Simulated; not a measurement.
# The hydrogen on a lattice site H_O in CaO (Fm-3m) at charge +2, part 2 of 2

How does the lattice of CaO (Fm-3m) respond to H_O at charge +2, and which states lie at the filling edge? The model is a cell of 54 host atoms with 1 O taken out and 1 H put in.

Plane-wave PAW DFT, r2SCAN; relaxation and single points of a defect supercell at fixed charge in a uniform background.

So far: Set-up; Relaxing the atoms, r2SCAN.

### Step 2. Relaxing the atoms, r2SCAN (continued)

Level of this step: plane-wave PAW DFT, r2SCAN; relaxation of all atoms of a defect supercell at fixed charge in a uniform background; PAW set soft_1.

The steps of the relaxation:

```
step  energy less that of the first step (eV)  largest force component (eV/Å)
   1                                   0.0000                          1.8632
   2                                  -0.8800                          0.7658
   3                                  -1.1095                          0.0505
   4                                  -1.1118                          0.0229
   5                                  -1.1118                          0.0128
```

The atoms that moved most (Å, from the sites as typed, ahead of the random displacement, the mean shift of all atoms taken out):

```csv
atom,dx,dy,dz,length
Ca51,0.001,0.001,0.097,0.097
Ca29,-0.001,-0.001,-0.097,0.097
Ca45,-0.095,-0.001,-0.001,0.095
Ca47,0.001,0.095,0.001,0.095
Ca33,-0.001,-0.094,-0.001,0.094
Ca35,0.094,0.001,0.001,0.094
O30,-0.019,-0.019,0.001,0.027
O26,0.019,0.019,-0.001,0.027
```

The largest force component ends at 0.0128 eV/Å, within the tolerance of 0.02 eV/Å. The energy fell by 1.11 eV, counted from the randomly displaced start.

Neighbours of H28 at the end:

```
atom  distance (Å)
Ca47         2.492
Ca45         2.492
Ca33         2.493
Ca35         2.493
Ca29         2.494
Ca51         2.495
 O26         3.364
 O30         3.364
 O44         3.365
 O12         3.365
 O46         3.365
 O10         3.366
 O24         3.367
 O40         3.367
 O22         3.367
 O32         3.368
```

### Step 3. Single point

The relaxed structure is kept and the sampling changed to a 2×2×2 shifted mesh. This run also reports how far each state near the gap is spread, and the spin density at the nuclei.

The sampling is now a 2×2×2 shifted mesh.

qp2_M1.point/input.yaml reads:

```yaml
crystal:
  checkpoint: "../qp2_M1.relax.run"
  host: checkpoint
total_charge: 2
basis:
  ecutwfc: 500
  xc_grid: 2
hamiltonian:
  xc: r2scan
  pseudopotentials: { kind: paw, paw: { folder: soft_1 } }
kpoints:
  mp_grid: { grid: [2, 2, 2], shift: [0.5, 0.5, 0.5] }
magnetization:
  spin_polarized: true
  initial_magnetization: 1
  spin_locking: { lock_magnetization: hard }
scf:
  occupations: { method: fermi_dirac, width: 0.01 }
  max_iter: 100
output:
  forces: true
  eigenvalues: true
  charged_corrections:
    epsilon: 3.85
    static_epsilon: 16.67
    defect_position: [0.5, 0.5, 0.5]
  eigenstates: { localisation: true }
  populations: true
  efg: {}
checkpoint:
  read: "../qp2_M1.relax.run"
  write: "../qp2_M1.point.run"
  compress: false
  write_wavefunctions: false
  write_every: 100000
```

The run is started by

```bash
$ dft run input.yaml --threads 4 --pin off --max-ram 15073MiB --backend cpu --events-out ev --progress --plain --runs-dir out
```

Numbers of over 12 decimals in the logs are rounded to 6 here.

Output:

```text
[...]
crystal.checkpoint: the structure is that of <dir>, a `relax` run, at its step 5: its result, under r2scan at a charge of 2 e; 54 atoms read, 0 with a starting moment; crystal.structure_sha256 for this input is
[...]
Crystal: 54 atoms, lattice volume = 744.345 Å³
Basis set: ecut = 500 eV, 18883 PW (Γ), exchange–correlation on 150×150×150 points (8 copies of the dense FFT grid, shifted against one another)
Bands: 267, of which v1, the nominal top of the filled ones, is band 213 counted from 1 (212 counted from 0)
Symmetry: 1 space group operations
[...]
k-points: 4 of 8 (time reversal used)
[...]
Stability of the state it starts from, as read at its close in the collinear treatment: not read, because the mixer in use, unlike msr1, does not test its closes by its own steps (another_mixer); its run was given moments
Starting moments: Σ|m| = 1 μB on 54 of 54 sites; this step starts from the density that it was given
[...]
SCF iter   1: F=—  HF=-64102.822529 eV  |F-HF|=—  |Δ(HF+E_count)|=         —  Δρ=2.51e-3 (↑3.19e-4 ↓2.51e-3)  dr2=2.12e-2  dr2_τ=3.10e-4  dr2_m=1.06e-2  M=1.000 μB ∫|m|=1.211 μB  β_m=1.20  ethr=4.80e-6  ⟨swp⟩=17.1  Hψ=22862  notcnv=0  defer=61
[...]
spin=Collinear: Kerker preconditioning applied to the charge; magnetization (m = ρ↑ − ρ↓) channel mixes plain (no charge-response kernel on spin).
SCF iter   2: F=—  HF=-64102.828625 eV  |F-HF|=—  |Δ(HF+E_count)|=   6.10e-3  Δρ=1.29e-3 (↑9.12e-4 ↓1.29e-3)  dr2=1.60e-2  dr2_τ=8.57e-5  dr2_m=2.99e-4  M=1.000 μB ∫|m|=1.209 μB  β_m=1.20  ethr=4.80e-6  ⟨swp⟩=2.6  Hψ=3466  notcnv=0  defer=337  κ⁻¹=1.0e0(r=1)
[...]
SCF iter  10: F=-64102.832632 eV  HF=-64102.832632 eV  |F-HF|=3.09e-8  |Δ(HF+E_count)|=   1.17e-7  Δρ=1.28e-6 (↑1.28e-6 ↓1.22e-6)  dr2=2.18e-8  dr2_τ=9.05e-10  dr2_m=3.87e-10  M=1.000 μB ∫|m|=1.205 μB  ethr=2.35e-11  ⟨swp⟩=17.8  Hψ=11291  notcnv=0
SCF 1 converged in 10 iterations: F = -64102.832632 eV  dr2 = 2.18e-8
[...]
this state was not tested for a lower state beside it, because the mixer in use, unlike msr1, does not test its closes by its own steps (another_mixer; see scf.mixing.algorithm and scf.lower_state_search)
SCF converged after 10 iterations
Magnetization: 1.0000 μB (213.0000 up, 212.0000 down)
Absolute magnetization: 1.2060 μB (∫|ρ↑−ρ↓|, with the PAW one-centre terms)
[...]
Per-site moments (μB) at R_I (Å): [(-0.000743281, 0.989432), (0.060252, 0.987335), (-0.00118383, 0.988783), [... 51 left out ...]
Free energy (F): -64102.832632 eV
[...]
Internal energy: -64102.827675 eV  (E = F + TS)
E sigma→0 (E₀):  -64102.830154 eV
Entropy (-TS):   -0.004957 eV (-0.092 meV/atom)
Fermi energy:    7.166770 (↑ 9.485238, ↓ 7.164930) eV
[...]
--- Forces (eV/Å), atoms counted from 1 ---
  atom   1  Ca     0.00007507    -0.00011867     0.00020854
  atom   2  O      0.00893953     0.02195711    -0.01767775
  [... 23 atoms left out ...]
  atom  26  O     -0.01300496    -0.01592941     0.00110254
  [... 1 atom left out ...]
  atom  28  H      0.00107493    -0.00072844     0.00094565
  atom  29  Ca     0.01189520     0.00743478     0.00893520
  [... 3 atoms left out ...]
  atom  33  Ca     0.00859226     0.01470100     0.00937847
  [... 1 atom left out ...]
  atom  35  Ca    -0.01210484    -0.00770302    -0.01290937
  [... 4 atoms left out ...]
  atom  40  O      0.00378314    -0.00146758    -0.00044256
  [... 3 atoms left out ...]
  atom  44  O     -0.01701106     0.00098232    -0.01232782
  atom  45  Ca     0.01764333     0.00720110     0.01331137
  [... 1 atom left out ...]
  atom  47  Ca    -0.00749388    -0.01602945    -0.00630821
  [... 3 atoms left out ...]
  atom  51  Ca    -0.01367876    -0.00708917    -0.00998702
  [... 3 atoms left out ...]
  max |Σ_I F_I| component: 4.65e-2 eV/Å
--- PAW observables at the nuclei: V_zz in 10²¹ V/m², potentials from the cell's mean, atoms counted from 1 ---
  [... 50 lines on atoms farther from the defect left out ...]
  atom  26  O  V_zz =    +0.498131   η = 0.5688   by run symmetry: allowed
            electrostatic potential = -624.586533 V   contact ρ = 2155.349845 e/Å³   contact ρ_s (e/Å³): all electrons +0.031892, valence +0.090836
  [... 2 lines on atoms farther from the defect left out ...]
  atom  28  H  V_zz =    -0.001903   η = 0.1090   by run symmetry: allowed
[...]
atom  29  Ca V_zz =    +2.648726   η = 0.0115   by run symmetry: allowed
[...]
atom  33  Ca V_zz =    +2.626089   η = 0.0232   by run symmetry: allowed
[...]
atom  35  Ca V_zz =    +2.629774   η = 0.0238   by run symmetry: allowed
[...]
atom  40  O  V_zz =    -0.728633   η = 0.0715   by run symmetry: allowed
[...]
atom  44  O  V_zz =    -0.796432   η = 0.2410   by run symmetry: allowed
[...]
atom  45  Ca V_zz =    +2.619029   η = 0.0216   by run symmetry: allowed
[...]
atom  47  Ca V_zz =    +2.619908   η = 0.0234   by run symmetry: allowed
[...]
atom  51  Ca V_zz =    +2.657510   η = 0.0118   by run symmetry: allowed
[...]
--- Charged-cell corrections in eV (Makov–Payne, q = +2.000 e, ε = 3.850 of the electrons, 16.670 with the ions) ---
[...]
E_corr1          = +2.383980  (monopole, q²α_M/2εL)
  F Makov-Payne    = n/a  (the rows are of the electrons' constant alone; dft place-levels tells what screens the charge)
[...]
--- Band table (eV; the first three rows and the last of 8) ---
[...]
[... further k-points left out ...]
--- Löwdin populations: 54 sites ---
  site symbol       q [e]    m [muB]
     0     Ca      8.3282    -0.0007
     1      O      7.3280     0.0641
  [... 23 atoms left out ...]
    25      O      7.3417     0.0380
  [... 1 atom left out ...]
    27      H      1.6569    -0.0003
    28     Ca      8.3384    -0.0012
  [... 3 atoms left out ...]
    32     Ca      8.3389    -0.0011
  [... 1 atom left out ...]
    34     Ca      8.3389    -0.0011
  [... 4 atoms left out ...]
    39      O      7.3423     0.0369
  [... 3 atoms left out ...]
    43      O      7.3394     0.0417
    44     Ca      8.3389    -0.0011
  [... 1 atom left out ...]
    46     Ca      8.3389    -0.0011
  [... 3 atoms left out ...]
    50     Ca      8.3384    -0.0012
  [... 3 atoms left out ...]
  spilling = 0.017789 (of n_electrons = 425.000000)
```

Run time: 3.9 min. Hardware: 4 threads of Arm Neoverse V1, shared host; peak memory 5.3 GiB; 15 min of CPU time.

Under r2SCAN at a 2×2×2 shifted mesh the largest force component on this structure is 0.04 eV/Å.

From eigenstates.tsv, first k-point; energies on the run's zero. The participation number counts the atoms that a state is spread over, of 54; bands count from 0.

```csv
spin,band,energy (eV),occupation,participation,largest share on,share
down,205,6.920,1.00,22.5,O52,0.08
down,206,6.922,1.00,22.5,O12,0.06
down,207,6.997,1.00,20.9,O4,0.08
down,208,6.999,1.00,20.6,O2,0.07
down,209,7.008,1.00,21.3,O4,0.07
down,210,7.111,0.99,27.5,O8,0.05
down,211,7.253,0.00,25.3,O4,0.05
down,212,7.258,0.00,24.9,O8,0.05
down,213,12.069,0.00,44.2,Ca1,0.04
down,214,12.077,0.00,46.0,Ca3,0.03
down,215,12.077,0.00,46.0,Ca11,0.03
up,207,6.885,1.00,21.6,O2,0.08
up,208,6.887,1.00,20.7,O2,0.08
up,209,6.896,1.00,24.6,O16,0.06
up,210,7.071,1.00,28.4,O8,0.05
up,211,7.139,1.00,26.7,O2,0.05
up,212,7.141,1.00,26.9,O2,0.05
up,213,12.070,0.00,44.2,Ca1,0.04
up,214,12.078,0.00,46.0,Ca3,0.03
up,215,12.079,0.00,46.0,Ca11,0.03
up,216,12.532,0.00,43.6,Ca43,0.04
up,217,12.535,0.00,44.9,Ca11,0.03
```

Löwdin populations of the atoms near the centre, and their excess over far atoms of the same element, which can also hold differences between inequivalent host sites (the log counts sites from 0):

| atom | distance from the centre (Å) | electrons | excess |
| --- | --- | --- | --- |
| H28 | 0.00 | 1.657 | - |
| Ca45 | 2.49 | 8.339 | 0.008 |
| Ca47 | 2.49 | 8.339 | 0.008 |
| Ca33 | 2.49 | 8.339 | 0.008 |
| Ca29 | 2.49 | 8.338 | 0.007 |
| Ca51 | 2.50 | 8.338 | 0.007 |
| Ca35 | 2.50 | 8.339 | 0.008 |
| O26 | 3.36 | 7.342 | 0.005 |

The largest moments in the atoms' spheres: O8 0.06, O36 0.06, O48 0.06, O20 0.06, O4 0.06, O52 0.06 μB.

Contact couplings A = (2/3) μ0 ge μB gN μN ρs / (2S h), for each element's most abundant magnetic isotope:

```
atom  isotope  distance from the centre (Å)  contact spin density (e/Å³)  A (MHz)
  O8      17O                          5.87                       0.0548     -4.9
 O36      17O                          5.87                       0.0547     -4.9
 O48      17O                          5.87                       0.0547     -4.9
 O20      17O                          5.87                       0.0546     -4.9
  O4      17O                          5.87                       0.0545     -4.9
 O52      17O                          5.87                       0.0545     -4.9
 O54      17O                          5.87                       0.0544     -4.9
  O2      17O                          5.87                       0.0544     -4.9
 O22      17O                          3.36                       0.0353     -3.2
 O34      17O                          3.37                       0.0352     -3.2
```

### Step 4. A variation

The same structure is run with another model, to see what that does to the forces and levels; the change is named below.

qp2_M1.try0/input.yaml reads:

```yaml
crystal:
  lattice:
    - [0.0, 7.19307716, 7.19307716]
    - [7.19307716, 0.0, 7.19307716]
    - [7.19307716, 7.19307716, 0.0]
  atoms:
    - { symbol: Ca, position: [-0.00038788, 0.00047864, 0.0001114] }
    - { symbol: O, position: [0.16609084, 0.16725953, 0.16633181] }
[... 19 atom lines left out ...]
    - { symbol: O, position: [0.49943224, 0.16935666, 0.50031811] }
[... 3 atom lines left out ...]
    - { symbol: O, position: [0.4995786, 0.50039912, 0.16947971] }
[... 1 atom line left out ...]
    - { symbol: H, position: [0.49965592, 0.50036976, 0.50012545] }
    - { symbol: Ca, position: [0.32622267, 0.32702416, 0.67341759] }
[... 3 atom lines left out ...]
    - { symbol: Ca, position: [0.32638023, 0.67356849, 0.32688487] }
[... 1 atom line left out ...]
    - { symbol: Ca, position: [0.32652837, 0.67373156, 0.67330178] }
[... 4 atom lines left out ...]
    - { symbol: O, position: [0.83064583, 0.1693628, 0.50013954] }
[... 3 atom lines left out ...]
    - { symbol: O, position: [0.83038877, 0.50067109, 0.16932492] }
    - { symbol: Ca, position: [0.67274405, 0.32715531, 0.32687601] }
    - { symbol: O, position: [0.83041029, 0.5007338, 0.49993518] }
    - { symbol: Ca, position: [0.67283, 0.32732027, 0.67338202] }
[... 3 atom lines left out ...]
    - { symbol: Ca, position: [0.67297948, 0.67395817, 0.32681955] }
[... 2 atom lines left out ...]
    - { symbol: O, position: [0.8330727, 0.83375081, 0.83390583] }
  host:
    repeats: [3, 3, 3]
    atoms:
      - { symbol: Ca, position: [0.0, 0.0, 0.0] }
      - { symbol: O, position: [0.5, 0.5, 0.5] }
  symmetry: { detect: false }
total_charge: 2
basis:
  ecutwfc: 500
  xc_grid: 2
hamiltonian:
  xc: r2scan
  dispersion: d3bj
  pseudopotentials: { kind: paw, paw: { folder: soft_1 } }
kpoints:
  mp_grid: { grid: [1, 1, 1], shift: [0.25, 0.25, 0.25] }
magnetization:
  spin_polarized: true
  initial_magnetization: 1
  spin_locking: { lock_magnetization: hard }
scf:
  occupations: { method: fixed }
  max_iter: 100
output:
  forces: true
  eigenvalues: true
  charged_corrections:
    epsilon: 3.85
    static_epsilon: 16.67
    defect_position: [0.5, 0.5, 0.5]
```

Output:

```text
[...]
Warning: the engine holds no damping parameters fitted to this dispersion correction and functional, so the run takes those fitted to r2scan beside the three-body term, which d3bj leaves out (hamiltonian.dispersion, under Limitations)
[...]
Crystal: 54 atoms, lattice volume = 744.345 Å³
Basis set: ecut = 500 eV, 18883 PW (Γ), exchange–correlation on 150×150×150 points (8 copies of the dense FFT grid, shifted against one another)
Bands: 267, of which v1, the nominal top of the filled ones, is band 213 counted from 1 (212 counted from 0)
Symmetry: 1 space group operations
k-points: 1
[...]
Starting moments: Σ|m| = 1 μB on 54 of 54 sites
[...]
SCF iter   1: F=—  HF=-64115.287840 eV  |F-HF|=—  |Δ(HF+E_count)|=         —  Δρ=4.49e-2 (↑4.23e-2 ↓4.49e-2)  dr2=5.15e1  dr2_τ=3.01e-1  dr2_m=4.42e-2  M=1.000 μB ∫|m|=1.051 μB  β_m=1.20  ethr=3.10e-3  ⟨swp⟩=5.0  Hψ=1780  notcnv=0  defer=98
[...]
SCF iter  17: F=-64109.692461 eV  HF=-64109.692461 eV  |F-HF|=2.10e-9  |Δ(HF+E_count)|=   2.97e-9  Δρ=1.13e-6 (↑6.88e-7 ↓1.13e-6)  dr2=9.92e-9  dr2_τ=7.55e-11  dr2_m=4.06e-10  M=1.000 μB ∫|m|=1.253 μB  ethr=3.75e-12  ⟨swp⟩=3.0  Hψ=1045  notcnv=0
SCF 1 converged in 17 iterations: F = -64109.692461 eV  dr2 = 9.92e-9
[...]
SCF converged after 17 iterations
Magnetization: 1.0000 μB (213.0000 up, 212.0000 down)
Absolute magnetization: 1.2547 μB (∫|ρ↑−ρ↓|, with the PAW one-centre terms)
[...]
Per-site moments (μB) at R_I (Å): [(-0.000848686, 0.989432), (0.061454, 0.987335), (-0.00117891, 0.988783), [... 51 left out ...]
Free energy (F): -64109.692461 eV
[...]
Internal energy: -64109.692461 eV  (E = F + TS)
E sigma→0 (E₀):  -64109.692461 eV
Fermi energy:    7.241032 (↑ 7.201044, ↓ 7.241032) eV
[...]
--- Forces (eV/Å), atoms counted from 1 ---
  atom   1  Ca     0.00004396    -0.00012382     0.00019892
  atom   2  O     -0.00160624     0.00549200     0.00069978
  [... 23 atoms left out ...]
  atom  26  O     -0.00759019    -0.00609196     0.00027651
  [... 1 atom left out ...]
  atom  28  H      0.00107676    -0.00070952     0.00094322
  atom  29  Ca    -0.00099669    -0.00303724    -0.00211910
  [... 3 atoms left out ...]
  atom  33  Ca     0.01123475    -0.00734649    -0.00201197
  [... 1 atom left out ...]
  atom  35  Ca     0.00733044    -0.01050605     0.00078345
  [... 4 atoms left out ...]
  atom  40  O      0.00114469    -0.00317570    -0.00022902
  [... 3 atoms left out ...]
  atom  44  O     -0.01196696    -0.00038297     0.00151331
  atom  45  Ca    -0.00176498     0.00998711    -0.00042004
  [... 1 atom left out ...]
  atom  47  Ca    -0.01023635     0.00602061     0.00514270
  [... 3 atoms left out ...]
  atom  51  Ca    -0.00074447     0.00328284     0.00106006
  [... 3 atoms left out ...]
  max |Σ_I F_I| component: 4.57e-2 eV/Å
[...]
E_corr1          = +2.383980  (monopole, q²α_M/2εL)
[...]
--- Band table (eV) ---
[...]
```

Wall time 77 s (4 threads); peak memory 2.9 GiB.

The run converged with other settings, drawn as a test and not checked for convergence; the results below rest on the first set.

What was changed: crystal.symmetry = {"detect": false} and hamiltonian.dispersion = "d3bj".

From the caveats of place-levels on the r2SCAN run of this state at a 2×2×2 shifted mesh, each cut to its opening words:

- charge +2 (1 μB): how wide its charge is, is not read beside other atoms or cores, and a band state would take no correction
- charge +2 (1 μB): a band-filling correction moves a carrier to the host's band edge, which changes its energy by -0.366 eV
- charge +2 (1 μB): its alignment with the host at atomic sites is doubtful: the cell is too small to show whether the defect's potential has decayed: take a larger one
- charge +2 (1 μB): flagged: stability check not made

### Step 5. Results

```json
{
  "charge": "+2",
  "total moment": "1.00 μB, locked in the input",
  "energy gained in the first finished relaxation of this state as set up": "1.11 eV, from the randomly displaced start",
  "largest displacement from the ideal sites": "0.10 Å",
  "neighbours of H28": "Ca 2.49, Ca 2.49, Ca 2.49, Ca 2.49, Ca 2.49, Ca 2.50 Å",
  "move of H28 off its site": "0.00 Å",
  "states at the filling edge": "filled in part",
  "largest moment in an atom's sphere": "0.06 μB on O8; 7 others come within a tenth of that"
}
```

What this shows: At charge +2 the cell relaxes by 1.11 eV from its start (a figure that depends in part on that start) in its first finished relaxation; after the last one (r2SCAN) atoms stand up to 0.10 Å from the ideal sites. place-levels (r2SCAN) holds charge +2 at 1 μB, and puts (+2/+1) at 0.00 eV (with band filling) above the valence top, with a gap of 4.20 eV. The energy fell by 1.112 eV from the randomly displaced start; against the sites as typed, Ca51 ends farthest off, by 0.10 Å, once the mean shift is taken out. Against a neutral run at the same places, place-levels reads the difference in charge as wide (4.01 Å where it is widest against the cell, wide from 1.44 Å); the carrier so read can be that of either run. Under r2SCAN at a 2×2×2 shifted mesh, some levels at the filling edge are filled in part, under a smearing of 0.01 eV. Under r2SCAN at a 2×2×2 shifted mesh, the place-levels run that reads this state adds a band-filling term of -0.37 eV, which it does where it finds carriers beyond a band edge of the host. Under r2SCAN the spin or a carrier reads as spread out; as far as it is, those hyperfine couplings shrink as the cell grows and aren't those of a centre alone. Limits: r2SCAN makes the gap too small and tends to spread out bound carriers.

[Logs are printed without paths, hosts, clocks, repeated set-up lines and the standing remarks that a program may print on its own settings, such as how far it seeks lower states.]

[Hosts, paths, dates, database ids (printed as entryN), source tags and the programs' standing remarks are cut or masked in the printed files.]

[A defect's name tells the site on which it was built; relaxed atoms can leave that site.]

[For some hosts the program warned that the k-mesh of the response run may be too coarse for force constants and the static dielectric constant; such warnings are not shown here.]
